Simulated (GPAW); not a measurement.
# Cost against accuracy in the optics of TiS2

Aim: to see which settings the spectrum of TiS2 depends on, and what each costs. The cell comes from an older database entry, whose edges can differ from later determinations, mostly by under a per cent.

Main program and level: GPAW 26.7.0; DFT, PBE, plane-wave PAW (GPAW data sets), scalar-relativistic, RPA, optical limit.

Report form: the programs' logs are mostly left out.

The database entry behind the starting cell is an old determination (1949), so it need not match the best structure at ambient conditions.

**1. Set-up**

The structure is trigonal, space group P-3m1 (No. 164). The conventional cell has a = 3.412 Å, b = 3.412 Å, c = 5.695 Å, α = 90.00°, β = 90.00°, γ = 120.00°. Nearest to Ti lie 6 S at 2.43 Å. S has 3 Ti at 2.43 Å nearest. Farther neighbours and most contacts between anions are not listed.

As a file:

```cif
data_structure
_symmetry_space_group_name_H-M 'P-3m1'
_symmetry_Int_Tables_number 164
_cell_length_a 3.4120
_cell_length_b 3.4120
_cell_length_c 5.6950
_cell_angle_alpha 90.000
_cell_angle_beta 90.000
_cell_angle_gamma 120.000
_cell_volume 57.42
loop_
_atom_site_label
_atom_site_type_symbol
_atom_site_symmetry_multiplicity
_atom_site_Wyckoff_symbol
_atom_site_fract_x
_atom_site_fract_y
_atom_site_fract_z
_atom_site_occupancy
Ti1 Ti 1 a 0.00000 0.00000 0.00000 1
S1 S 2 d 0.66667 0.33333 0.75000 1
```

**2. Ground state**

First the ground state: is it a metal or has it a gap?

This step: DFT, PBE, plane-wave PAW (GPAW data sets), scalar-relativistic, ground state (GPAW 26.7.0).

File gs.py:

```python
from ase import Atoms
from ase.dft.bandgap import bandgap
from gpaw import GPAW, PW, FermiDirac

atoms = Atoms(['Ti', 'S', 'S'],
              cell=[[3.411999999993, 0.000000000000, 0.000000000000],
                    [-1.705999999996, 2.954878677706, 0.000000000000],
                    [0.000000000000, 0.000000000000, 5.695000000000]],
              scaled_positions=[[0.000000000000, 0.000000000000, 0.000000000000],
                                [0.666666666667, 0.333333333333, 0.750000000000],
                                [0.333333333333, 0.666666666667, 0.250000000000]],
              pbc=[True, True, True])
atoms.calc = GPAW(mode=PW(500), xc='PBE', kpts={'size': (8, 8, 4), 'gamma': True},
                  occupations=FermiDirac(0.05), maxiter=150, txt='gs.txt')
print('energy (eV)', atoms.get_potential_energy())
print('Fermi level (eV)', atoms.calc.get_fermi_level())
print('valence electrons', atoms.calc.get_number_of_electrons())
print('gap (eV)', bandgap(atoms.calc, output=None)[0])
print('direct gap (eV)', bandgap(atoms.calc, direct=True, output=None)[0])
atoms.calc.write('gs.gpw')
```

The run is started by

```sh
OMP_NUM_THREADS=1 python gs.py
```

It took 19 s on 1 thread of Arm Neoverse V1, shared host; peak memory 0.16 GiB.

This step gave:

```
energy       : -18.69 eV
Fermi energy : 5.868 eV
electrons    : 24
```

There are states at the Fermi level within the smearing, so the occupations stay smeared and the carriers get a Drude term.

**3. Bands for the response**

The response needs many more empty bands than the density does.

This step: DFT, PBE, plane-wave PAW (GPAW data sets), scalar-relativistic, bands at fixed density (GPAW 26.7.0).

File nscf.py:

```python
from ase.dft.bandgap import bandgap
from gpaw import GPAW, FermiDirac

calc = GPAW('gs.gpw').fixed_density(kpts={'size': (11, 11, 6), 'gamma': True}, nbands=47, convergence={'bands': 41},
                                    occupations=FermiDirac(0.05), txt='nscf.txt')
print('gap (eV)', bandgap(calc, output=None)[0])
print('direct gap (eV)', bandgap(calc, direct=True, output=None)[0])
print('top band over the Fermi level (eV)', min(calc.get_eigenvalues(kpt=k)[40] for k in range(len(calc.get_ibz_k_points()))) - calc.get_fermi_level())
calc.write('full.gpw', mode='all')
```

The run is started by

```sh
OMP_NUM_THREADS=1 python nscf.py
```

Run time: 2.1 min. Hardware: 1 thread; peak memory 0.27 GiB.

**4. Dielectric function, RPA**

Transitions between filled and empty bands, summed over the zone, give the optical response, so mesh, band count and broadening shape it.

The induced potential is part of this response.

This step: DFT, PBE, plane-wave PAW (GPAW data sets), scalar-relativistic, RPA, optical limit (GPAW 26.7.0).

File df.py:

```python
from gpaw.response.df import DielectricFunction

df = DielectricFunction('full.gpw', frequencies={'type': 'nonlinear', 'domega0': 0.03, 'omega2': 8},
                        ecut=60,
                        eta=0.1,
                        nbands=41,
                        rate=0.1,
                        txt='df.txt')
for direction in ['x', 'z']:
    df.get_dielectric_function(xc='RPA', direction=direction, filename=f'df_{direction}.csv')
```

The run is started by

```sh
OMP_NUM_THREADS=1 python df.py
```

The job ended after 25 s (1 thread; peak memory 0.34 GiB).

The Im ε has structure finer than the step of the table below, so its rows give means over 0.5 eV, whole bins alone (the curve runs from 0.305 to 21.9 eV). Peaks (eV: height): E ∥ x 0.52: 17.4, 1.14: 20.3, 1.63: 23.9, 4.42: 10.3; E ∥ z 1.14: 6.71, 1.59: 6.24, 5.47: 4.26, 6.87: 3.62, 9.15: 6.21, 9.75: 6.35, 11.18: 3.45.

Sum at mesh points, not converged in k. Im ε against photon energy; means over each step:

```csv
photon energy (eV),E ∥ x,E ∥ z
1.0,13.9,4.93
1.5,20.7,5.26
2.0,13.6,3.46
2.5,8.15,2.91
3.0,7.07,2.44
3.5,8.92,3.18
4.0,9.30,3.55
4.5,9.67,3.45
5.0,7.72,3.45
5.5,5.66,4.03
6.0,4.70,3.55
6.5,3.03,2.99
7.0,1.71,3.33
7.5,1.56,2.92
8.0,2.09,3.04
8.5,2.36,4.63
9.0,3.53,5.80
9.5,3.75,5.60
10.0,4.02,4.64
10.5,3.13,3.34
11.0,2.42,3.01
11.5,2.37,2.94
12.0,2.17,2.40
12.5,2.01,2.34
13.0,1.72,2.17
13.5,1.75,2.05
14.0,1.83,2.07
14.5,1.56,2.04
15.0,1.35,1.67
15.5,1.04,1.54
16.0,0.952,1.29
16.5,0.911,1.02
17.0,0.887,0.937
17.5,0.847,0.918
18.0,0.921,0.848
18.5,0.904,1.03
19.0,0.802,0.976
19.5,0.632,0.748
20.0,0.600,0.683
20.5,0.521,0.543
21.0,0.494,0.468
21.5,0.478,0.381
```

**5. ALDA kernel**

The adiabatic LDA kernel adds short-range exchange and correlation to the response; in crystals it binds no excitons.

This step: DFT, PBE, plane-wave PAW (GPAW data sets), scalar-relativistic, linear-response TDDFT with the ALDA kernel, optical limit (GPAW 26.7.0).

Changes to df.py since step 4:

```diff
@@ -9,2 +9,2 @@
 for direction in ['x', 'z']:
-    df.get_dielectric_function(xc='RPA', direction=direction, filename=f'df_{direction}.csv')
+    df.get_dielectric_function(xc='ALDA', direction=direction, filename=f'df_{direction}.csv')
```

The run is started by

```sh
OMP_NUM_THREADS=1 python df.py
```

It took 30 s on 1 thread; peak memory 0.67 GiB.

The Im ε, E ∥ x has structure finer than the step of the table below, so its rows give means over 0.5 eV, whole bins alone (the curve runs from 0.305 to 21.9 eV). Peaks (eV: height): base run 0.52: 17.4, 1.14: 20.3, 1.63: 23.9, 4.42: 10.3; ALDA kernel 0.52: 17.5, 1.14: 20.7, 1.63: 24.2, 4.42: 10.9.

The runs together, line E ∥ x. Table of Im ε, E ∥ x by photon energy; means over each step:

```csv
photon energy (eV),base run,ALDA kernel
1.0,13.9,14.1
1.5,20.7,21.1
2.0,13.6,13.3
2.5,8.15,7.85
3.0,7.07,7.29
3.5,8.92,9.42
4.0,9.30,10.00
4.5,9.67,10.2
5.0,7.72,7.69
5.5,5.66,5.54
6.0,4.70,4.60
6.5,3.03,3.01
7.0,1.71,1.72
7.5,1.56,1.60
8.0,2.09,2.16
8.5,2.36,2.52
9.0,3.53,3.82
9.5,3.75,3.99
10.0,4.02,4.14
10.5,3.13,3.14
11.0,2.42,2.50
11.5,2.37,2.50
12.0,2.17,2.31
12.5,2.01,2.14
13.0,1.72,1.83
13.5,1.75,1.91
14.0,1.83,1.98
14.5,1.56,1.64
15.0,1.35,1.39
15.5,1.04,1.11
16.0,0.952,1.05
16.5,0.911,0.997
17.0,0.887,0.931
17.5,0.847,0.878
18.0,0.921,0.924
18.5,0.904,0.846
19.0,0.802,0.685
19.5,0.632,0.549
20.0,0.600,0.518
20.5,0.521,0.441
21.0,0.494,0.423
21.5,0.478,0.397
```

**6. Outcome**

In words: The carriers' damping of 0.1 eV is typed, not computed; it shapes the response at the lowest energies. The run has no spin polarisation; magnetic order or correlation, untested here, could change the spectrum. In this version of GPAW the matrix elements of the optical limit are incomplete, which can lower ε − 1 by up to a tenth where first-row anions or d states rule, and shift it by more in d metals. GPAW's carrier term has the form −ωp²/(ω + i·rate)², which damps like twice the rate and fails at low energy, so the curves leave the lowest energies out. In the base run the sum runs over mesh points 0.19 Å⁻¹ apart with no interpolation, so peaks are partly noise of the mesh, and the Drude plasma energy, a sum over the Fermi surface, isn't converged.

[Machine, clock and banner lines and Python warnings are left out of the logs.]

[Logs are printed without paths, hosts, clocks, repeated set-up lines and the standing remarks that a program may print on its own settings, such as how far it seeks lower states.]

[Hosts, paths, dates, database ids (printed as entryN), source tags and the programs' standing remarks are cut or masked in the printed files.]
